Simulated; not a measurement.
# Collinear magnetic orders of Mn2N, part 3 of 3

Aim: find out whether Mn2N carries moments, and which collinear order costs least.

Plane-wave spin-polarised DFT; first run at PBEsol with U = 4 eV on Mn d; each input names its own settings.

So far, largest site moment (μB): step 2 (order 1, typed as ferro ++) 3.20; step 5 (run 4 (antiferro q=(0,1/2,1/2) +−−+)) 3.36; step 6 (start 5: antiferro q=(0,1/2,0) +−−+) 3.41; step 7 (run 6 (antiferro q=(0,1/2,1/2) +−−+)) 3.36; step 8 (start 7: antiferro +−) 3.32.

## Step 9: Run 8 (antiferro q=(0,0,1/2) +−+−)

Level of this step: PBEsol with U = 4 eV on Mn d; plane-wave spin-polarised DFT, collinear, PAW, self-consistent single point; PAW set soft_1.

An open shell under U can end in several orbital states, so this order is run again from the occupation matrices of the lowest run so far.

The input, input.yaml:

```yaml
crystal:
  lattice:
    - [2.8242717409, 0.0, 0.0]
    - [-1.4121358704, 2.4458910748, 0.0]
    - [0.0, 0.0, 8.80333]
  atoms:
    - { symbol: Mn, position: [0.33333333, 0.66666667, 0.1225805], spin: 4.5 }
    - { symbol: Mn, position: [0.33333333, 0.66666667, 0.6225805], spin: -4.5 }
    - { symbol: Mn, position: [0.66666667, 0.33333333, 0.3774195], spin: 4.5 }
    - { symbol: Mn, position: [0.66666667, 0.33333333, 0.8774195], spin: -4.5 }
    - { symbol: "N", position: [0.0, 0.0, 0.25] }
    - { symbol: "N", position: [0.0, 0.0, 0.75] }
magnetization:
  spin_polarized: true
kpoints:
  mp_grid: { grid: [12, 12, 3] }
hamiltonian:
  xc: pbesol
  hubbard:
    occupation_matrices:
      a0_more:
        matrix:
          - [0.9774, 0.0, 0.003, -0.0081, 0.0]
          - [0.0, 0.9319, 0.0, 0.0, 0.0396]
          - [0.003, 0.0, 0.9262, 0.0355, 0.0]
          - [-0.0081, 0.0, 0.0355, 0.9632, 0.0]
          - [0.0, 0.0396, 0.0, 0.0, 0.9461]
      a0_less:
        matrix:
          - [0.102, 0.0, 0.0028, 0.0209, 0.0]
          - [0.0, 0.1969, 0.0, 0.0, -0.0592]
          - [0.0028, 0.0, 0.1726, -0.0761, 0.0]
          - [0.0209, 0.0, -0.0761, 0.1313, 0.0]
          - [0.0, -0.0592, 0.0, 0.0, 0.1574]
      a1_more:
        matrix:
          - [0.9774, 0.0, 0.003, -0.0081, 0.0]
          - [0.0, 0.9319, 0.0, 0.0, 0.0396]
          - [0.003, 0.0, 0.9262, 0.0355, 0.0]
          - [-0.0081, 0.0, 0.0355, 0.9632, 0.0]
          - [0.0, 0.0396, 0.0, 0.0, 0.9461]
      a1_less:
        matrix:
          - [0.102, 0.0, 0.0028, 0.0209, 0.0]
          - [0.0, 0.1969, 0.0, 0.0, -0.0592]
          - [0.0028, 0.0, 0.1726, -0.0761, 0.0]
          - [0.0209, 0.0, -0.0761, 0.1313, 0.0]
          - [0.0, -0.0592, 0.0, 0.0, 0.1574]
    sites:
      - { site: 0, l: d, u_eff: 4.0, starting_ns: [{ spin: up, occupation_matrix: a0_more }, { spin: down, occupation_matrix: a0_less }] }
      - { site: 1, l: d, u_eff: 4.0, starting_ns: [{ spin: up, occupation_matrix: a0_less }, { spin: down, occupation_matrix: a0_more }] }
      - { site: 2, l: d, u_eff: 4.0, starting_ns: [{ spin: up, occupation_matrix: a1_more }, { spin: down, occupation_matrix: a1_less }] }
      - { site: 3, l: d, u_eff: 4.0, starting_ns: [{ spin: up, occupation_matrix: a1_less }, { spin: down, occupation_matrix: a1_more }] }
    projectors: ortho-atomic
  pseudopotentials: { kind: paw, paw: { folder: soft_1 }, xc_functional: pbe }
scf:
  occupations: { method: fermi_dirac, width: 0.05 }
  lower_state_search: "off"
checkpoint:
  write: ground.run
  compress: false
  write_wavefunctions: false
  write_every: 100000
```

Command:

```console
$ dft run input.yaml --threads 4 --pin off --max-ram 8192MiB --backend cpu --events-out ev --progress --plain --runs-dir out
```

Numbers of over 12 decimals in the logs are rounded to 6 here.

The log of the run:

```text
[...]
Crystal: 6 atoms, lattice volume = 60.812 Å³
Basis set: ecut = 420 eV, 1193 PW (Γ)
Bands: 53, of which v1, the nominal top of the filled ones, is band 35 counted from 1 (34 counted from 0)
Symmetry: 4 space group operations
k-points: 121 of 432
[...]
Starting moments: Σ|m| = 18 μB on 4 of 6 sites
[...]
Free energy (F): -16222.017565 eV
[...]
Internal energy: -16221.978942 eV  (E = F + TS)
E sigma→0 (E₀):  -16221.998254 eV
Entropy (-TS):   -0.038623 eV (-6.437 meV/atom)
Fermi energy:    17.505056 eV
[...]
--- Specified on-site occupations, and those of the state reported ---
  electrons in the specified blocks: 22.0200 specified, 22.0907 found
[...]
Occupation matrices written to <dir>
[key lines of the parts left out:]
SCF converged after 15 iterations
Magnetization: 0.0000 μB (35.0000 up, 35.0000 down)
```

Wall time 10 s (4 threads of Arm Neoverse V1, shared host); peak memory 0.81 GiB; 40 s of CPU time.

The run ends antiferromagnetic, with moments up to 3.32 μB, 8.28 meV an atom below the first run in free energy.

It ends on the same state as the earlier run of this order.

## Step 10: Start 9: ferro ++

The same order again, its shells started from the orbital state of the lowest run.

input.yaml: that of step 9 with these lines changed.

```diff
@@ -4,10 +4,7 @@
     - [-1.4121358704, 2.4458910748, 0.0]
-    - [0.0, 0.0, 8.80333]
+    - [0.0, 0.0, 4.401665]
   atoms:
-    - { symbol: Mn, position: [0.33333333, 0.66666667, 0.1225805], spin: 4.5 }
-    - { symbol: Mn, position: [0.33333333, 0.66666667, 0.6225805], spin: -4.5 }
-    - { symbol: Mn, position: [0.66666667, 0.33333333, 0.3774195], spin: 4.5 }
-    - { symbol: Mn, position: [0.66666667, 0.33333333, 0.8774195], spin: -4.5 }
-    - { symbol: "N", position: [0.0, 0.0, 0.25] }
-    - { symbol: "N", position: [0.0, 0.0, 0.75] }
+    - { symbol: Mn, position: [0.33333333, 0.66666667, 0.245161], spin: 4.5 }
+    - { symbol: Mn, position: [0.66666667, 0.33333333, 0.754839], spin: 4.5 }
+    - { symbol: "N", position: [0.0, 0.0, 0.5] }
 magnetization:
@@ -15,3 +12,3 @@
 kpoints:
-  mp_grid: { grid: [12, 12, 3] }
+  mp_grid: { grid: [12, 12, 6] }
 hamiltonian:
@@ -50,5 +47,3 @@
       - { site: 0, l: d, u_eff: 4.0, starting_ns: [{ spin: up, occupation_matrix: a0_more }, { spin: down, occupation_matrix: a0_less }] }
-      - { site: 1, l: d, u_eff: 4.0, starting_ns: [{ spin: up, occupation_matrix: a0_less }, { spin: down, occupation_matrix: a0_more }] }
-      - { site: 2, l: d, u_eff: 4.0, starting_ns: [{ spin: up, occupation_matrix: a1_more }, { spin: down, occupation_matrix: a1_less }] }
-      - { site: 3, l: d, u_eff: 4.0, starting_ns: [{ spin: up, occupation_matrix: a1_less }, { spin: down, occupation_matrix: a1_more }] }
+      - { site: 1, l: d, u_eff: 4.0, starting_ns: [{ spin: up, occupation_matrix: a1_more }, { spin: down, occupation_matrix: a1_less }] }
     projectors: ortho-atomic
```

The log of the run:

```text
[...]
Crystal: 3 atoms, lattice volume = 30.406 Å³
Basis set: ecut = 420 eV, 591 PW (Γ)
Bands: 27, of which v1, the nominal top of the filled ones, is band 18 counted from 1 (17 counted from 0)
Symmetry: 4 space group operations
k-points: 242 of 864
[...]
Starting moments: Σ|m| = 9 μB on 2 of 3 sites
[...]
Free energy (F): -8110.983939 eV
[...]
Internal energy: -8110.968860 eV  (E = F + TS)
E sigma→0 (E₀):  -8110.976399 eV
Entropy (-TS):   -0.015079 eV (-5.026 meV/atom)
Fermi energy:    17.198064 eV
[...]
--- Specified on-site occupations, and those of the state reported ---
  electrons in the specified blocks: 11.0100 specified, 11.1663 found
[...]
Occupation matrices written to <dir>
[key lines of the parts left out:]
SCF converged after 16 iterations
Magnetization: 7.0853 μB (21.0427 up, 13.9573 down)
```

The job ended after 11 s (4 threads; peak memory 0.58 GiB).

The run ends ferromagnetic, with moments up to 3.20 μB.

It ends on the same state as the earlier run of this order.

## Step 11: The states side by side

Lowest of the starts tried; no proof of the ground state. Ranking, by row:

```
                 typed order        final state  order kept  energy over the lowest (meV an atom)  energy (meV a magnetic atom)  largest moment (μB)  net moment (μB a cell)  atoms
  antiferro q=(0,1/2,0) +--+  antiferromagnetic         yes                                     0                             0                3.409                       0      6
antiferro q=(0,1/2,1/2) +--+  antiferromagnetic         yes                                 88.52                         132.8                3.362                       0      6
                antiferro +-  antiferromagnetic         yes                                 186.1                         279.1                3.324                       0      3
  antiferro q=(0,0,1/2) +-+-  antiferromagnetic         yes                                 316.2                         474.3                3.321                       0      6
                    ferro ++      ferromagnetic         yes                                 324.5                         486.7                3.199                   7.085      3
```

## Step 12: Check by the couplings

Couplings from a run on the lowest state (constrained moments), the nearest shells, then any above a tenth of the largest J:

```
 pair  distance (Å)  mean J (meV)  range within the shell (meV)
Mn–Mn          2.70         -20.5                            18
Mn–Mn          2.77         -40.0                            28
Mn–Mn          2.82         -40.2                            22
Mn–Mn          3.91          7.18                           1.1
Mn–Mn          3.96          4.00                           3.7
Mn–Mn          4.40        -0.700                             0
Mn–Mn          4.82          2.94                           5.8
Mn–Mn          4.86          2.34                           5.6
Mn–Mn          6.29          4.54                           7.3
```

With E = −Σ J e·e over ordered pairs, summed pair by pair out to 6.90 Å, the orders cost (meV a magnetic atom):

```
                 typed order  self-consistent  from the couplings
  antiferro q=(0,1/2,0) +--+              0.0                 0.0
antiferro q=(0,1/2,1/2) +--+            132.8               -12.0
                antiferro +-            279.1               199.6
  antiferro q=(0,0,1/2) +-+-            474.3               357.2
                    ferro ++            486.7               367.2
```

## Step 13: Outcome

```json
{
 "lowest state found": "antiferromagnetic (typed antiferro q=(0,1/2,0) +−−+)",
 "largest site moment in that state": "3.41 μB",
 "net moment a cell in that state": "0 μB",
 "next state": "antiferromagnetic, 133 meV a magnetic atom higher"
}
```

In words: Of the runs that finished, the antiferromagnetic state from the start «antiferro q=(0,1/2,0) +−−+» lies lowest, with moments up to 3.41 μB, 133 meV a magnetic atom below the next, another antiferromagnetic state. A coupling run on the lowest state with moments reads a negative rotation (-646 meV a cell at q = (0.33, 0.17, 0.00) of its cell, a point of a coarse mesh), so another order, collinear or not, may lie lower; for orders in the ranking the self-consistent energies outweigh this reading. The couplings rank the orders otherwise than the self-consistent runs; why was not tested.

To bear in mind: The k meshes of the cells are not all equivalent, which blurs small differences. Only free energies at a smearing of 0.05 eV are compared; with states at the Fermi level the differences shift at zero width. Only 5 distinct collinear end states were compared; further patterns, canted and longer-period orders are not in the ranking. The cell is a computed entry of a database, at its computed volume; whether it is the phase that this substance takes at low temperature was not checked, so the results belong to this structure alone. The program's own search for lower states was off in the run that this rests on.

[Logs and program files are shortened in this print: banners, set-up blocks, solver, clock and traceback lines can be left out without a mark of their own.]

[Logs are printed without paths, hosts, clocks, repeated set-up lines and the standing remarks that a program may print on its own settings, such as how far it seeks lower states.]

[Hosts, paths, dates, database ids (printed as entryN), source tags and the programs' standing remarks are cut or masked in the printed files.]

[Where a cell is said to come from a database of computed structures, the database is the Materials Project.]
